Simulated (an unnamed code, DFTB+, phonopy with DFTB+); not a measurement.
# MgO (P6_3mc): a ladder of cost for phonons, part 2 of 3

What does a cheap method lose on the vibrations of MgO (P6_3mc)?

unnamed code; DFT LDA, scalar-relativistic, plane waves, PAW (first level; the others are named where they enter).

So far. Step 2 (A first look): A gap of 3.4 eV opens on this mesh, so the crystal is taken as an insulator; the start stands at -4.3 GPa. Step 4 (Tight relaxation): The pressure is down to 0.002 GPa, small enough for phonons.

### Step 5. Linear response in the unnamed code

Linear response needs no supercell and no finite shift, so it serves as the reference. The response to a field is asked too, for the Born charges and infrared strengths. Its interpolated bands hold the LO-TO term, so only solved modes are compared with the displaced cells.

File input.yaml:

```yaml
crystal:
  lattice:
    - [3.2752633772, -2.9e-09, 0.0]
    - [-1.6376316861, 2.8364612902, 0.0]
    - [0.0, 0.0, 4.9021671322]
  atoms:
    - { symbol: Mg, position: [0.3333333333, 0.6666666667, 0.0011916266] }
    - { symbol: Mg, position: [0.6666666667, 0.3333333333, 0.5011916266] }
    - { symbol: O, position: [0.3333333333, 0.6666666667, 0.4034083734] }
    - { symbol: O, position: [0.6666666667, 0.3333333333, 0.9034083734] }
kpoints:
  mp_grid: { grid: [9, 9, 4] }
hamiltonian:
  xc: lda
scf:
  occupations: { method: fixed }
output:
  eigenvalues: true
phonons:
  method: dfpt
  dielectric: true
  rigid_motions: translations
  qmesh: [3, 3, 2]
  temperatures: { t_max: 1000, t_step: 50 }
  qpath:
    path:
      - [[0.0, 0.0, 0.0], [0.5, 0.0, 0.0], [0.33333333, 0.33333333, 0.0], [0.0, 0.0, 0.0], [0.0, 0.0, 0.5], [0.5, 0.0, 0.5], [0.33333333, 0.33333333, 0.5], [0.0, 0.0, 0.5]]
      - [[0.5, 0.0, 0.5], [0.5, 0.0, 0.0]]
      - [[0.33333333, 0.33333333, 0.5], [0.33333333, 0.33333333, 0.0]]
    npoints: 12
```

On the command line:

```bash
> dft run input.yaml --threads 2 --pin off --max-ram 5120MiB --backend cpu --events-out ev --progress --plain --runs-dir out
```

Numbers of over 12 decimals in the logs are rounded to 6 here.

Output:

```text
Warning: phonons: the dynamical matrix that this run interpolates holds no multipole term above the dipole-dipole one, and a site of this crystal is no centre of inversion, so its interpolated transverse optical and acoustic branches and sound speeds can stay off near Gamma, and the density of states and the thermodynamics with them. What a run solves at a wave vector of phonons.qpoints, Gamma apart, where the deck admits one, is free of this, and under fd what a larger phonons.supercell samples
[...]
Crystal: 4 atoms, lattice volume = 45.542 Å³
Basis set: ecut = 420 eV, 929 PW (Γ), exchange–correlation on 48×48×72 points (8 copies of the dense FFT grid, shifted against one another)
Bands: 20, of which v1, the nominal top of the filled ones, is band 16 counted from 1 (15 counted from 0)
Symmetry: 12 space group operations
k-points: 95 of 324 (irreducible under 2 space group operations, time reversal used)
[...]
SCF iter   1: F=—  HF=-4919.613754 eV  |F-HF|=—  |Δ(HF+E_count)|=         —  Δρ=1.69e-2  dr2=1.14e-1  ethr=1.77e-3  ⟨swp⟩=4.9  Hψ=8016  notcnv=0  defer=190
[...]
SCF iter   8: F=-4919.573623 eV  HF=-4919.573623 eV  |F-HF|=2.73e-12  |Δ(HF+E_count)|=  3.74e-10  Δρ=2.04e-7  dr2=1.30e-11  ethr=1.00e-12  ⟨swp⟩=7.0  Hψ=10491  notcnv=0
SCF 1 converged in 8 iterations: F = -4919.573623 eV  dr2 = 1.30e-11
[...]
NSCF: frozen V_eff on 4 k-points
DFPT response loops at Γ: preconditioner auto → none (the input reference at scf.mixing.eps_inf says where Resta's filter doesn't serve); β = 0.50; Broyden in place of MSR1
── the response to a field inside a basis, on 10×10×4 k-points: an SCF that follows is theirs, and a resumed run solves both again ──
Bands: 17, of which v1, the nominal top of the filled ones, is band 16 counted from 1 (15 counted from 0)
k-points: 60 of 400 (irreducible under 4 space group operations, time reversal used)
[...]
Eigensolver: Dense (60 Hₖ)
SCF iter   1: F=—  HF=-4919.580193 eV  |F-HF|=—  |Δ(HF+E_count)|=         —  Δρ=7.83e-4  dr2=4.44e-5  ethr=1.00e-1
[...]
SCF iter   4: F=-4919.580176 eV  HF=-4919.580176 eV  |F-HF|=1.19e-10  |Δ(HF+E_count)|=   3.21e-7  Δρ=2.73e-6  dr2=1.22e-9  ethr=3.79e-9
SCF 1 converged in 4 iterations: F = -4919.580176 eV  dr2 = 1.22e-9
[...]
WARN: field response: ε∞ stands inside a basis, on 10×10×4 points; the force constants stand on the 9×9×4 k-mesh, whose period is 13.37 times the interband length at k = (0.0000, 0.0000, 0.0000), direct gap 3.536 eV, under 14: take them and everything formed from them as unconverged, and compare with a denser kpoints.mp_grid
[...]
DFPT response loops at q = (0, 0, -0.5) (fractional): preconditioner auto → Resta (q_TF=auto, 2.572 Å⁻¹)  ε∞=4.1 (no band partly filled); β = 1.00, the filter's whole step (`scf.mixing.beta` (0.50) is not read by the response loops at its default; to damp them type it under 1.00, their step now; it binds the ground state too); Broyden in place of MSR1
[...]
SCF converged after 8 iterations
Free energy (F): -4919.573623 eV
[...]
Internal energy: -4919.573623 eV  (E = F + TS)
E sigma→0 (E₀):  -4919.573623 eV
Fermi energy:    5.058056 eV
[...]
--- Band table (eV; the first three rows and the last of 95) ---
  k-point 0: bands = [... 12 lower, 4.2006, 4.5619, 4.5619, 5.0581, 8.5936, 13.6323, 15.5189, 19.0701]
  k-point 1: bands = [... 12 lower, 4.2516, 4.2516, 4.5077, 4.5077, 9.5005, 12.7238, 16.4875, 19.1212]
  k-point 2: bands = [... 12 lower, 4.3777, 4.3777, 4.3777, 4.3777, 11.1362, 11.1362, 18.3579, 18.3579]
  k-point 94: bands = [... 12 lower, 3.5310, 3.5310, 4.5029, 4.5029, 12.7025, 12.7025, 15.8385, 15.8385]
--- Phonons (Γ-DFPT): 4 representative perturbations + reference, on 95 of 324 k-points (Σ response iterations 13) ---
  k mesh reduced under 2 symmetry operations, with k and −k counted as one. Each operation leaves every solved perturbation unchanged. A smaller set is not considered because the run solves the response to a homogeneous field
  ASR residual: 1.098e-4 → 0.000e0 eV/Å²; symmetrization residual: 1.790e-6 eV/Å²
  ASR residual per site (eV/Å²): 5.10e-5 5.10e-5 1.10e-4 1.10e-4
  Γ frequencies (cm⁻¹): 0.00 0.00 0.00 200.85 200.85 438.08 438.38 528.71 543.92 543.92 546.50 546.50
  ε∞ (high-frequency dielectric tensor):
        2.980159     0.000000     0.000000
        0.000000     2.980159     0.000000
        0.000000     0.000000     3.096265
  ε⁰ (static dielectric tensor: ions relaxed, cell fixed):
        5.367456     0.000000    -0.000000
        0.000000     5.367456     0.000000
       -0.000000     0.000000     7.345179
  ε⁰ − ε∞ (ionic part):
        2.387297     0.000000    -0.000000
        0.000000     2.387297     0.000000
       -0.000000     0.000000     4.248914
  softest optical mode at Γ: 200.85 cm⁻¹; the repairs (sum rule, projections) moved no ω² at Γ by more than (1.49 cm⁻¹)²
  Born effective charges Z* (e; rows j = field, columns β = displacement):
    site 0:
         1.78419    0.00000   -0.00000
         0.00000    1.78419   -0.00000
        -0.00000   -0.00000    1.90807
    site 1:
         1.78419    0.00000    0.00000
         0.00000    1.78419   -0.00000
         0.00000   -0.00000    1.90807
    site 2:
        -1.78419   -0.00000    0.00000
        -0.00000   -1.78419    0.00000
        -0.00000   -0.00000   -1.90807
    site 3:
        -1.78419   -0.00000   -0.00000
        -0.00000   -1.78419    0.00000
        -0.00000    0.00000   -1.90807
  Z* charge neutrality: 3.622e-3 e pre-enforcement
  solved inside a basis spanned on kpoints, on 10×10×4 k-points, its susceptibility summed on 12×12×8: ε∞ is read to err by 7.5e-3, Z* by 1.5e-2 e (field_mesh: kpoints solves on kpoints); Z* is corrected for what the basis lacks
  optical modes at Γ without the LO–TO term, one row a degenerate level:
      ω (cm⁻¹)  modes    IR ((D/Å)²/amu)
        200.85      2             0.0000
        438.08      1            17.4116
        438.38      1             0.0000
        528.71      1             0.0000
        543.92      2             0.0000
        546.50      2            30.4483
  optical modes at Γ + LO–TO along q̂ = [1.0000, 0.0000, 0.0000]:
      ω (cm⁻¹)  modes    IR ((D/Å)²/amu)
        200.85      2             0.0000
        438.08      1            17.4116
        438.38      1             0.0000
        528.71      1             0.0000
        543.92      2             0.0000
        546.50      1            15.2241
        733.42      1            15.2241
  optical modes at Γ + LO–TO along q̂ = [0.0000, 1.0000, 0.0000]:
      ω (cm⁻¹)  modes    IR ((D/Å)²/amu)
        200.85      2             0.0000
        438.08      1            17.4116
        438.38      1             0.0000
        528.71      1             0.0000
        543.92      2             0.0000
        546.50      1            15.2241
        733.42      1            15.2241
  optical modes at Γ + LO–TO along q̂ = [0.0000, 0.0000, 1.0000]:
      ω (cm⁻¹)  modes    IR ((D/Å)²/amu)
        200.85      2             0.0000
        438.38      1             0.0000
        528.71      1             0.0000
        543.92      2             0.0000
        546.50      2            30.4483
        674.74      1            17.4116
--- Phonons (arbitrary-q DFPT): 6 irreducible q on the 3×3×2 mesh ---
  q = [0.0000, 0.0000, 0.0000] (star 1, of the zone-centre solve; hermiticity 2.98e-7, symmetrization 6.59e-8): -0.00 0.00 0.00 200.85 200.85 438.08 438.38 528.71 543.92 543.92 546.50 546.50
  q = [0.0000, 0.0000, -0.5000] (star 1, 4 solved perturbations in 276 linear systems a pass and spin channel, the states on 95 of 324 k-point pairs; hermiticity 2.09e-7, symmetrization 1.05e-7): 144.38 144.38 144.38 144.38 255.24 255.24 544.92 544.92 544.92 544.92 631.63 631.63
  q = [0.0000, 0.3333, 0.0000] (star 6, 12 solved perturbations on 180 of 324 k-point pairs; hermiticity 3.95e-7, symmetrization 2.15e-7): 124.62 185.74 265.07 301.89 363.88 411.46 457.02 491.18 539.29 549.53 549.97 655.23
[...]
sum rule: each row above includes the acoustic sum rule's correction from the zone centre's row sums; it moved no ω² by more than (1.37 cm⁻¹)²
  mesh force constants: q→R imaginary residual 1.61e-16; ASR residual 1.098e-4 → 0.000e0 eV/Å²; symmetrization residual 1.066e-14 eV/Å²
  interpolated dispersion: 112 rows × 12 modes
  density of states and harmonic sums: on the 24×24×14 q-mesh, interpolated from the force constants of a 3×3×2 supercell (with the dipole–dipole term)
  largest difference from the sums on the solved wave vectors: F 2.99e-2 eV, S 4.44e-5 and C_V 1.41e-5 eV/K
  zero-point energy: 0.302940 eV/cell   skipped modes (ω ≤ 0): 3   left out of the sums: 3.10e-5 of the cell's modes: C_V's classical limit lies that fraction below 3 k_B per atom; for a crystal, a wire or a layer, F and S can be off by more, and a phonons.interpolated_qmesh denser along its periods is the remedy for the sampling
```

The job ended after 4.3 min (2 threads of Intel Xeon Platinum 8259CL at 2.50GHz (Skylake/Cascade Lake), shared host; peak memory 0.82 GiB).

Numbers from this step:

| Item | Value |
| --- | --- |
| sum-rule residual before enforcement | 1.10e-4 eV/Å² |
| miss of the charge sum rule | 0.003622 e |
| estimated error of the dielectric tensor | 0.007523 |
| estimated error of the Born charges | 0.01507 e |
| lowest frequency on the path | 0 cm⁻¹ |
| share of modes beyond 3i cm⁻¹ on the dense interpolated mesh | 0 |
| mean frequency | 407.2 cm⁻¹ |
| Debye temperature (second moment) | 813 K |
| logarithmic mean frequency | 366.1 cm⁻¹ |
| highest optical zone-centre mode (no LO-TO term) | 546.5 cm⁻¹ |
| lowest optical zone-centre mode | 200.8 cm⁻¹ |
| mean high-frequency dielectric constant | 3.019 |
| largest Born charge in size (third of the trace) | 1.825 e |
| mean static dielectric constant | 6.027 |

Frequencies (cm⁻¹) at each irreducible wavevector; negative means imaginary. Frequencies by wavevector:

| q (fractions) | star | mode 1 | mode 2 | mode 3 | mode 4 | mode 10 | mode 11 | mode 12 |
| --- | --- | --- | --- | --- | --- | --- | --- | --- |
| 0 0 0 | 1 | 0 | 0 | 0 | 200.8 | 543.9 | 546.5 | 546.5 |
| 0 0 -0.5 | 1 | 144.4 | 144.4 | 144.4 | 144.4 | 544.9 | 631.6 | 631.6 |
| 0 0.3333 0 | 6 | 124.6 | 185.7 | 265.1 | 301.9 | 549.5 | 550 | 655.2 |
| 0 0.3333 -0.5 | 6 | 174 | 174 | 211 | 211 | 544.3 | 612.1 | 612.1 |
| 0.3333 0.3333 0 | 2 | 261.1 | 288.1 | 288.1 | 377.5 | 534.1 | 553.7 | 572.5 |
| 0.3333 0.3333 -0.5 | 2 | 136.3 | 136.3 | 339.6 | 339.6 | 531.4 | 563.4 | 563.4 |

No LO-TO term; unit eigenvectors of the mass-weighted matrix. Modes at Γ, with each element's share of the kinetic energy:

| mode | frequency (cm⁻¹) | Mg % | O % |
| --- | --- | --- | --- |
| 1 | 0.0 | 60 | 40 |
| 2 | 0.0 | 60 | 40 |
| 3 | 0.0 | 60 | 40 |
| 4 | 200.9 | 64 | 36 |
| 5 | 200.9 | 64 | 36 |
| 6 | 438.1 | 40 | 60 |
| 7 | 438.4 | 100 | 0 |
| 8 | 528.7 | 0 | 100 |
| 9 | 543.9 | 36 | 64 |
| 10 | 543.9 | 36 | 64 |
| 11 | 546.5 | 40 | 60 |
| 12 | 546.5 | 40 | 60 |

Displacements in mode 4 (200.9 cm⁻¹), the largest set to 1:
```
Mg1  1.00 -0.70  0.00
Mg2 -1.00  0.70  0.00
O3  -0.93  0.65  0.00
O4   0.93 -0.65  0.00
```

Displacements in mode 6 (438.1 cm⁻¹), the largest set to 1:
```
Mg1  0.00  0.00 -0.66
Mg2  0.00  0.00 -0.66
O3   0.00  0.00  1.00
O4   0.00  0.00  1.00
```

Transverse modes. Infrared lines, with heights relative to the strongest:

| position (cm⁻¹) | lines merged | IR intensity ((D/Å)²/amu), degenerate modes summed, relative |
| --- | --- | --- |
| 201 | 1 | 0.0 |
| 438 | 2 | 57 |
| 529 | 1 | 0.0 |
| 544 | 1 | 0.0 |
| 546 | 1 | 100 |

The lowest mode on the 3×3×2 mesh, acoustic ones at Γ apart, lies at 125 cm⁻¹.

### Step 6. Atoms to rest in the given cell, DFTB+ GFN1-xTB

The cell is kept, and the atoms are brought to rest at this level, so that the force constants belong to its own geometry. Extended tight binding keeps a minimal basis and fitted matrix elements, to save cost against DFT; its parameters were fitted to molecules.

This step: GFN1-xTB tight binding, periodic (DFTB+ 25.1).

File relax.py:

```python
import os
import numpy as np
from ase.io import read, write
from ase.units import Rydberg
from ase.calculators.dftb import Dftb
from ase.constraints import FixSymmetry
from ase.optimize import BFGS

def calculator(label):
    return Dftb(label=label, directory=label, kpts={'size': (9, 9, 4), 'gamma': True}, Hamiltonian_='xTB', Hamiltonian_Method='GFN1-xTB', Hamiltonian_SCCTolerance=1e-8, Hamiltonian_MaxSCCIterations=200, Hamiltonian_Filling='Fermi { Temperature [K] = 300 }', Hamiltonian_Mixer='Broyden { MixingParameter = 0.1 }')

atoms = read('POSCAR')
atoms.set_constraint(FixSymmetry(atoms))
atoms.calc = calculator('relax')
opt = BFGS(atoms, trajectory='relax.traj')
if not opt.run(fmax=0.002, steps=60):
    raise RuntimeError('relaxation not converged')
print('cell', atoms.cell.cellpar().round(4), 'volume per atom', round(atoms.get_volume() / len(atoms), 4))
atoms.set_constraint()
if not os.environ.get('OMPI_COMM_WORLD_RANK', '0').strip('0'):
    write('POSCAR_relaxed', atoms, format='vasp', direct=True, parallel=False)
```

File POSCAR:

```
Mg O 
 1.0000000000000000
     3.2752633771793582   -0.0000000028676537    0.0000000000000000
    -1.6376316861062183    2.8364612901559649   -0.0000000000000000
     0.0000000000000000   -0.0000000000000000    4.9021671322266105
 Mg  O  
   2   2
Direct
  0.3333333333333333  0.6666666666666666  0.0011916266299390
  0.6666666666666666  0.3333333333333333  0.5011916266299391
  0.3333333333333333  0.6666666666666666  0.4034083733700610
  0.6666666666666666  0.3333333333333333  0.9034083733700613
```

On the command line:

```bash
> OMP_NUM_THREADS=2 python relax.py
```

Output:

```text
[clock times left out]
Step          Energy          fmax
BFGS:    0     -298.035817        0.004217
BFGS:    1     -298.035818        0.004128
BFGS:    2     -298.035843        0.000800
cell [  3.2753   3.2753   4.9022  90.      90.     120.    ] volume per atom 11.3855
```

Hardly anything moved in the relaxation; the energy changed by under 0.2 meV an atom.

The free energy falls by 0.0 meV an atom, and the optimiser's largest gradient ends at 8.0e-4 eV/Å.

### Step 7. Forces on displaced supercells, DFTB+ GFN1-xTB

Moving one atom of a 3×3×2 supercell by 0.03 Å and reading all forces gives a row of force constants; symmetry keeps the number of cells small.

File forces.py:

```python
import os
import numpy as np
from ase.io import read, write
from ase.units import Rydberg
from ase.calculators.dftb import Dftb
from glob import glob

def calculator(label):
    return Dftb(label=label, directory=label, kpts={'size': (3, 3, 2), 'gamma': True}, Hamiltonian_='xTB', Hamiltonian_Method='GFN1-xTB', Hamiltonian_SCCTolerance=1e-8, Hamiltonian_MaxSCCIterations=200, Hamiltonian_Filling='Fermi { Temperature [K] = 300 }', Hamiltonian_Mixer='Broyden { MixingParameter = 0.1 }')

forces = []
for name in sorted(glob('POSCAR-*')):
    atoms = read(name, format='vasp')
    atoms.calc = calculator(name.replace('POSCAR', 'disp'))
    forces.append(atoms.get_forces())
    print(name, 'energy', round(atoms.get_potential_energy(), 6), 'eV  largest force', round(float(abs(forces[-1]).max()), 5), 'eV/A', flush=True)
np.save('forces.npy', np.array(forces))
```

File POSCAR:

```
Mg O 
 1.0000000000000000
     3.2752633951009553    0.0000000000000000    0.0000000000000000
    -1.6376316975504777    2.8364613042426958    0.0000000000000000
     0.0000000000000000    0.0000000000000000    4.9021670999999998
 Mg  O  
   2   2
Direct
  0.3333333333333333  0.6666666666666665  0.0006081999999999
  0.6666666666666665  0.3333333333333333  0.5006081999999999
  0.3333333333333333  0.6666666666666665  0.4039918000000000
  0.6666666666666665  0.3333333333333333  0.9039917999999999
```

File displace.py:

```python
import phonopy
from phonopy.interface.calculator import read_crystal_structure, write_supercells_with_displacements
cell, info = read_crystal_structure('POSCAR', interface_mode='vasp')
ph = phonopy.Phonopy(cell, supercell_matrix=[3, 3, 2], primitive_matrix='P')
ph.generate_displacements(distance=0.03)
write_supercells_with_displacements('vasp', ph.supercell, ph.supercells_with_displacements)
ph.save('phonopy_disp.yaml')
print(len(ph.supercells_with_displacements), 'displaced supercells of', len(ph.supercell), 'atoms')
```

On the command line:

```bash
> python displace.py
> OMP_NUM_THREADS=2 python forces.py
```

Output:

```text
POSCAR-001 energy -5364.64192 eV  largest force 0.16001 eV/A
POSCAR-002 energy -5364.64205 eV  largest force 0.1645 eV/A
POSCAR-003 energy -5364.642104 eV  largest force 0.17966 eV/A
POSCAR-004 energy -5364.641972 eV  largest force 0.17538 eV/A
```

The largest force components lie between 0.16 and 0.18 eV/Å.

(Continued in part 3 of 3.)

[Host names and launcher messages were left out of these logs when they were recorded.]

[Logs are printed without paths, hosts, clocks, repeated set-up lines and the standing remarks that a program may print on its own settings, such as how far it seeks lower states.]

[Hosts, paths, dates, database ids (printed as entryN), source tags and the programs' standing remarks are cut or masked in the printed files.]
